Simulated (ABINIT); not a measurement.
GaP (F-43m), treated twice.

```xyz
2
Lattice="0.0000 2.7252 2.7252 2.7252 0.0000 2.7252 2.7252 2.7252 0.0000" Properties=species:S:1:pos:R:3 pbc="T T T"
Ga    0.0000    0.0000    0.0000
P     1.3626    1.3626    1.3626
```

The cell and positions come from the Crystallography Open Database and are kept as given unless a step says otherwise.

The first (ABINIT, G0W0 on PBE, norm-conserving files, 4×4×4 mesh, 78 bands, screening to 136.1 eV, Godby-Needs plasmon pole) moved the gap on the mesh from 1.65 eV to 2.17 eV.

Q: What gap does the second give (ABINIT, self-consistent COHSEX on PBE, norm-conserving files, 4×4×4 mesh, 78 bands, screening to 136.1 eV, static, carried to self-consistency)?

2.97 eV, that is +0.80 eV from the first. The static self-energy lacks the factor Z, and iterating it weakens the screening, so it overshoots.

A denser mesh or path gives a starting gap of 1.59 eV: the GW mesh misses a band edge, so its gaps are not the fundamental one.

The 4×4×4 mesh is coarse for this cell, which bears on the long-range parts of exchange and screening.

Wall times in the study that this comes from, which may hold more runs than are used here (ABINIT, PBE, GaP, 2 atoms, cutoff 45 Ha), all on 8 MPI ranks of Intel Xeon Platinum 8488C (Sapphire Rapids), shared host:

| run | k-mesh | bands | screening cutoff | frequencies | runs | wall time |
| --- | --- | --- | --- | --- | --- | --- |
| SCF | 6×6×6 | – | – | – | 1 | 7.7 s |
| states at fixed density | 4×4×4 | 84 | – | – | 1 | 11 s |
| screening | 4×4×4 | 78 | 5 Ha | plasmon pole | 1 | 11 s |
| G0W0 self-energy | 4×4×4 | 78 | 5 Ha | plasmon pole | 1 | 4 s |
| self-consistent COHSEX self-energy, one cycle | 4×4×4 | 78 | 5 Ha | – | 7 | 32 to 34 s each |
| screening, one cycle | 4×4×4 | 78 | 5 Ha | – | 12 | 3.7 to 9.8 s each |

Each time is that of one step. Some steps read the files of earlier runs, which need not all be listed here.

[Paths, hosts, dates, memory and timing lines, banners, echoed tables and standing remarks are left out of the program output.]

[Logs are printed without paths, hosts, clocks, repeated set-up lines and the standing remarks that a program may print on its own settings, such as how far it seeks lower states.]

[Runs of the session that timed out or met a known fault of the program may be left out.]

[Hosts, paths, dates, database ids (printed as entryN), source tags and the programs' standing remarks are cut or masked in the printed files.]

[G0W0 gaps are taken among the corrected bands and points alone; a level outside them can change the order at an edge.]

[Where the unnamed code stands beside ABINIT at settings called matched, ABINIT's density can come from a denser mesh and the files from another edition; pairs whose starting gaps differed by over 0.03 eV were left out, so agreement reads better than it is.]
